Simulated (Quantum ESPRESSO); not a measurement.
# Al: vibrational entropy S against temperature, fitted and tested on a withheld row

This is not the structure that Al takes at ambient pressure and room temperature (fcc); it is a model or a phase of other conditions.

System: Al, 2 Al in the cell, space group P6_3/mmc. Cell as run: a = 2.807, b = 2.807, c = 4.659 Å, angles 90.0, 90.0, 120.0°, 2 atoms. From the study “Al (P6_3/mmc): from the cell to the phonon bands”.

Method: DFT LDA, scalar-relativistic, plane waves, PseudoDojo norm-conserving pseudopotentials (Quantum ESPRESSO 7.5). Settings shared by all rows: cutoff 48 Ry, 16×16×8 k-mesh, Marzari-Vanderbilt occupations, smearing width 0.02 Ry, 4×4×2 q-mesh, acoustic sum rule “crystal”, DOS mesh 19×19×10. These are harmonic frequencies at zero temperature: anharmonic shifts and linewidths and thermal expansion are left out. The structure comes from a database and need not be the phase that is stable at ambient conditions.

Harmonic thermodynamic functions per atom, summed over the density of states scaled to three modes an atom; melting is ignored.

Computed values, one withheld:

| temperature (K) | vibrational entropy S (J/mol-atom/K) |
| --- | --- |
| 0 | 0.00 |
| 50 | 1.47 |
| 100 | 7.20 |
| 200 | 19.15 |
| 300 | 28.03 |
| 400 | 34.75 |
| 500 | ? |
| 600 | 44.53 |
| 700 | 48.30 |
| 800 | 51.59 |
| 900 | 54.49 |
| 1000 | 57.10 |

Q: Fit the rows given and predict the vibrational entropy S at temperature = 500 K.

**Law.** At high temperature the harmonic entropy is S = 3R [ln(T/θ₀) + 1] + b/T², with kθ₀ the geometric mean of ħω, so S − 3R ln T is a straight line in 1/T² (3R = 24.943 J/(mol K), T in K). Only rows from 300 K up are used. In symbols, S − 3R ln T = c0 + c1 (10⁴/T²), with vibrational entropy S in J/mol-atom/K.

**Fit.** Least squares on 7 rows: the means are 0.0371096 for 10⁴/T² and -114.944 for S − 3R ln T; the sums about the means are Sxx = 0.00829651 and Sxy = 0.0790954. So c1 = Sxy/Sxx = 9.5336 and c0 = -114.944 − c1 × 0.0371096 = -115.298.

| temperature (K) | 10⁴/T² | S − 3R ln T | computed | fit | computed − fit |
| --- | --- | --- | --- | --- | --- |
| 300 | 0.11111 | -114.2417 | 28.03 | 28.033 | -0.003 |
| 400 | 0.0625 | -114.6975 | 34.75 | 34.745 | 0.005 |
| 600 | 0.027778 | -115.0312 | 44.53 | 44.528 | 0.002 |
| 700 | 0.020408 | -115.1062 | 48.30 | 48.303 | -0.003 |
| 800 | 0.015625 | -115.1469 | 51.59 | 51.588 | 0.002 |
| 900 | 0.012346 | -115.1849 | 54.49 | 54.495 | -0.005 |
| 1000 | 0.01 | -115.2029 | 57.10 | 57.100 | 0.000 |

The intercept is 3R (1 − ln θ₀), so θ₀ = exp(1 − c0/3R) = 277 K, or 192 cm⁻¹.

**Prediction.** At temperature = 500 K, 10⁴/T² = 0.04, the fit gives S − 3R ln T = -114.9167, so the law predicts 40.097 J/mol-atom/K. The computed value is 40.10 J/mol-atom/K, within one unit of its last digit of the prediction. The row lies between fitted rows, so this is an interpolation.

Wall times in the study that this comes from, which may hold more runs than are used here (LDA, Al, 2 atoms, k-mesh 16×16×8, cutoff 48 Ry), on shared hosts:

| program | run | q-mesh | hardware | wall time |
| --- | --- | --- | --- | --- |
| Quantum ESPRESSO's pw.x | SCF | – | 4 MPI ranks of Intel Xeon Platinum 8259CL at 2.50GHz (Skylake/Cascade Lake) | 7.3 s |
| Quantum ESPRESSO's ph.x | phonons by linear response | 4×4×2 | 4 MPI ranks of Intel Xeon Platinum 8259CL at 2.50GHz (Skylake/Cascade Lake) | 20 min |
| Quantum ESPRESSO's matdyn.x | phonon density of states | 4×4×2 | 1 thread of Intel Xeon Platinum 8259CL at 2.50GHz (Skylake/Cascade Lake) | 5.1 s |

Each time is that of one step. Some steps read the files of earlier runs, which need not all be listed here.

[Hosts, paths, dates, database ids (printed as entryN), source tags and the programs' standing remarks are cut or masked in the printed files.]
